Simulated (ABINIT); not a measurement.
# KIO3 (R3): G0W0 with and without spin-orbit coupling

Aim: spinor G0W0 for KIO3 (R3) beside the scalar-relativistic result.

Calculated with ABINIT 10.8.3; PBEsol and many-body steps on it, plane waves.

Report form: the programs' logs are mostly left out.

**1. The structure**

Symmetry: R3, No. 146, trigonal system. The conventional cell has a = 6.310 Å, b = 6.310 Å, c = 8.037 Å, α = 90.00°, β = 90.00°, γ = 120.00°. K has 12 O at 2.99 to 3.54 Å nearest. I has 3 O at 1.84 Å nearest. Nearest to O lie 2 I at 1.84 to 2.72 Å and 4 K at 2.99 to 3.54 Å. Farther neighbours and most contacts between anions are not listed.

Coordinates:

```cif
data_structure
_symmetry_space_group_name_H-M 'R3:H'
_symmetry_Int_Tables_number 146
_cell_length_a 6.3102
_cell_length_b 6.3102
_cell_length_c 8.0370
_cell_angle_alpha 90.000
_cell_angle_beta 90.000
_cell_angle_gamma 120.000
_cell_volume 277.15
loop_
_atom_site_label
_atom_site_type_symbol
_atom_site_symmetry_multiplicity
_atom_site_Wyckoff_symbol
_atom_site_fract_x
_atom_site_fract_y
_atom_site_fract_z
_atom_site_occupancy
K1 K 3 a 0.33333 0.66667 0.17246 1
I1 I 3 a 0.33333 0.66667 0.67141 1
O1 O 9 b 0.70242 0.84023 0.89757 1
```

The cell and positions are those that the Materials Project relaxed with its own functionals (PBE, PBE+U or r2SCAN), kept fixed. Spin-orbit coupling is left out unless a step names it.

**2. Empty states on the mesh, 2×2×2 mesh, 68 bands**

This step: ABINIT 10.8.3; DFT, PBEsol, plane waves, norm-conserving pseudopotentials.

The sums over transitions need many empty states on a uniform mesh; this step solves for them.

Contents of run.abi:

```
acell 3*1.0 Angstrom
rprim 
  3.155098949409 1.821597227778 2.678999402088
  -3.155098949409 1.821597227778 2.678999402088
  0.000000000000 -3.643194455506 2.678999402123
ntypat 3
znucl 19 53 8
natom 5
typat 1 2 3 3 3
xred 
  0.505789000000 0.505789000000 0.505789000000
  0.004742000000 0.004742000000 0.004742000000
  0.599984000000 0.035378000000 0.057337000000
  0.035378000000 0.057337000000 0.599984000000
  0.057337000000 0.599984000000 0.035378000000
pp_dirpath "pseudos"
pseudos "K.upf, I.upf, O.upf"
ecut 36
ngkpt 2 2 2
nshiftk 1
shiftk 0 0 0
kptopt 1
chksymbreak 0
iscf -2
irdden 1
istwfk *1
nband 68
nbdbuf 6
tolwfr 1e-09
nstep 60
prtvol 0
indata_prefix "in"
outdata_prefix "out"
tmpdata_prefix "tmp"
```

Run with:

```bash
$ OMP_NUM_THREADS=1 mpirun -n 8 abinit run.abi > log
```

Wall time 15 s (8 MPI ranks of Arm Neoverse V1, shared host); peak memory 0.55 GiB; 1.9 min of CPU time.

Numbers from this step:

* gap: 2.457 eV
* k of the valence top: 0.5, 0.5, 0.5
* k of the conduction bottom: 0.5, 0.5, 0.5
* least direct gap: 2.457 eV
* k points computed: 4
* lowest point of the top converged band, above the valence top: 31.90 eV

On this mesh the gap is 2.457 eV.

The density comes from a self-consistent run that is not shown.

**3. Screening, 2×2×2 mesh, 62 bands, screening to 98 eV**

The RPA dielectric matrix is built and inverted for each q.

This step: RPA screening on PBEsol, plane waves, norm-conserving pseudopotentials.

Changes to run.abi since step 2:

```diff
@@ -23,10 +23,11 @@
 chksymbreak 0
-iscf -2
-irdden 1
 istwfk *1
-nband 68
-nbdbuf 6
-tolwfr 1e-09
-nstep 60
-prtvol 0
+occopt 1
+irdwfk 1
+optdriver 3
+nband 62
+ecuteps 3.6
+inclvkb 0
+awtr 1
+symchi 1
 indata_prefix "in"
```

Run time: 4.4 s. Hardware: 8 MPI ranks; peak memory 0.69 GiB; 34 s of CPU time.

Numbers from this step:

```
ε∞ with local fields, on this mesh, along the program's q direction : 5.436
the same without local fields                                       : 6.452
plasma frequency                                                    : 22.53 eV
plane waves in the screening matrix                                 : 191
```

Local fields lower ε∞ by 16 %. On a Γ-centred mesh this coarse the value itself is usually too large, while a short band sum pulls it down.

**4. Scalar-relativistic**

The self-energy is evaluated for the states that the input lists, and the levels follow from it, in one-shot runs by the linearised quasiparticle equation.

This step: G0W0 on PBEsol, plane waves, norm-conserving pseudopotentials.

Changes to run.abi since step 3:

```diff
@@ -26,8 +26,17 @@
 irdwfk 1
-optdriver 3
+optdriver 4
 nband 62
+gwcalctyp 0
+ecutsigx 36
+symsigma 1
+nkptgw 2
+kptgw 
+  0.5000000000 0.5000000000 0.5000000000
+  0.0000000000 0.0000000000 0.0000000000
+bdgw 
+  16 19
+  15 20
 ecuteps 3.6
-inclvkb 0
-awtr 1
-symchi 1
+irdscr 1
+ppmodel 1
 indata_prefix "in"
```

Run time: 4.1 s. Hardware: 8 MPI ranks; peak memory 0.75 GiB.

This step gave:

| Item | Value |
| --- | --- |
| G0W0 gap on the points computed | 4.075 eV |
| starting gap on the mesh | 2.457 eV |
| k of the valence top | 0.5, 0.5, 0.5 |
| k of the conduction bottom | 0.5, 0.5, 0.5 |
| Z at the valence top | 0.788 |
| Z at the conduction bottom | 0.813 |
| least direct G0W0 gap on the computed points | 4.075 eV |

The gap on the mesh goes from 2.46 eV to 4.08 eV, a correction of +1.62 eV.

**5. Empty states on the mesh, 2×2×2 mesh, 136 bands**

This step: DFT, PBEsol with spin-orbit coupling, plane waves, norm-conserving pseudopotentials.

Changes to run.abi since step 4:

```diff
@@ -18,2 +18,3 @@
 ecut 36
+nspinor 2
 ngkpt 2 2 2
@@ -23,20 +24,10 @@
 chksymbreak 0
+iscf -2
+irdden 1
 istwfk *1
-occopt 1
-irdwfk 1
-optdriver 4
-nband 62
-gwcalctyp 0
-ecutsigx 36
-symsigma 1
-nkptgw 2
-kptgw 
-  0.5000000000 0.5000000000 0.5000000000
-  0.0000000000 0.0000000000 0.0000000000
-bdgw 
-  16 19
-  15 20
-ecuteps 3.6
-irdscr 1
-ppmodel 1
+nband 136
+nbdbuf 12
+tolwfr 1e-09
+nstep 60
+prtvol 0
 indata_prefix "in"
```

It took 90 s on 8 MPI ranks; peak memory 0.73 GiB.

This step gave:

* gap: 2.279 eV
* k of the valence top: 0.5, 0.5, 0.5
* k of the conduction bottom: 0.5, 0.5, 0.5
* least direct gap: 2.279 eV
* k points computed: 4
* lowest point of the top converged band, above the valence top: 31.93 eV

On this mesh the gap is 2.279 eV.

The density comes from a self-consistent run that is not shown, made with spin-orbit coupling and fully relativistic files.

**6. Screening, 2×2×2 mesh, 124 bands, screening to 98 eV**

This step: RPA screening on PBEsol with spin-orbit coupling, plane waves, norm-conserving pseudopotentials.

Changes to run.abi since step 5:

```diff
@@ -24,10 +24,11 @@
 chksymbreak 0
-iscf -2
-irdden 1
 istwfk *1
-nband 136
-nbdbuf 12
-tolwfr 1e-09
-nstep 60
-prtvol 0
+occopt 1
+irdwfk 1
+optdriver 3
+nband 124
+ecuteps 3.6
+inclvkb 0
+awtr 1
+symchi 1
 indata_prefix "in"
```

It took 17 s on 8 MPI ranks; peak memory 2.2 GiB; 2.2 min of CPU time.

Numbers from this step:

```yaml
eps_infinity_with_local_fields_on_this_mesh_along_the_program_s_q_direction: 5.401
the_same_without_local_fields: 6.403
plasma_frequency: 22.53 eV
plane_waves_in_the_screening_matrix: 191
```

**7. With spin-orbit coupling**

This step: G0W0 on PBEsol with spin-orbit coupling, plane waves, norm-conserving pseudopotentials.

Changes to run.abi since step 6:

```diff
@@ -27,8 +27,17 @@
 irdwfk 1
-optdriver 3
+optdriver 4
 nband 124
+gwcalctyp 0
+ecutsigx 36
+symsigma 0
+nkptgw 2
+kptgw 
+  0.5000000000 0.5000000000 0.5000000000
+  0.0000000000 0.0000000000 0.0000000000
+bdgw 
+  31 38
+  31 38
 ecuteps 3.6
-inclvkb 0
-awtr 1
-symchi 1
+irdscr 1
+ppmodel 1
 indata_prefix "in"
```

The job ended after 16 s (8 MPI ranks; peak memory 1.9 GiB; 2.1 min of CPU time).

Numbers from this step:

```yaml
g0w0_gap_on_the_points_computed: 3.861 eV
starting_gap_on_the_mesh: 2.279 eV
k_of_the_valence_top: 0.5, 0.5, 0.5
k_of_the_conduction_bottom: 0.5, 0.5, 0.5
z_at_the_valence_top: 0.786
z_at_the_conduction_bottom: 0.809
least_direct_g0w0_gap_on_the_computed_points: 3.861 eV
```

Against G0W0 in ABINIT (2×2×2 mesh, 62 bands, screening to 98 eV, Godby-Needs plasmon pole), the gap moves by −0.214 eV.

**8. Side by side**

Times are wall times on 8 MPI ranks of Arm Neoverse V1, shared host, good to a factor of about two. A run's time includes the screening step that it read.

```csv
run,mesh,bands,screening cutoff (eV),DFT gap (eV),gap on the mesh (eV),direct (eV),ε∞ used,time
scalar-relativistic,2×2×2,62,98,2.457,4.075,4.075,5.44,8.5 s
with spin-orbit coupling,2×2×2,124,98,2.279,3.861,3.861,5.40,33 s
```

**9. Outcome**

| Item | Value |
| --- | --- |
| scalar-relativistic | 4.075 eV |
| with spin-orbit coupling | 3.861 eV |
| known limits | not at the basis limit; screening head approximate; no spin-orbit coupling in some runs; coarse k mesh |

What this shows: With spin-orbit coupling: −0.214 eV against scalar-relativistic, −0.179 eV of it in the start. Bands and cutoff are finite, so the gap is not at the basis limit. The miss can reach some tenths of an eV and take either sign; the mesh is an error of its own. In the G0W0 runs levels were corrected at 2 k points alone, so a gap called «on the mesh» is the least over those, and an edge elsewhere would be missed. The 2×2×2 mesh is coarse for this cell, which bears on the long-range parts of exchange and screening. The long-wavelength limit of the screening leaves out the non-local commutator, which shifts ε∞.

[Paths, hosts, dates, memory and timing lines, banners, echoed tables and standing remarks are left out of the program output.]

[Logs are printed without paths, hosts, clocks, repeated set-up lines and the standing remarks that a program may print on its own settings, such as how far it seeks lower states.]

[Runs of the session that timed out or met a known fault of the program may be left out.]

[Hosts, paths, dates, database ids (printed as entryN), source tags and the programs' standing remarks are cut or masked in the printed files.]

[G0W0 gaps are taken among the corrected bands and points alone; a level outside them can change the order at an edge.]

[Where the unnamed code stands beside ABINIT at settings called matched, ABINIT's density can come from a denser mesh and the files from another edition; pairs whose starting gaps differed by over 0.03 eV were left out, so agreement reads better than it is.]
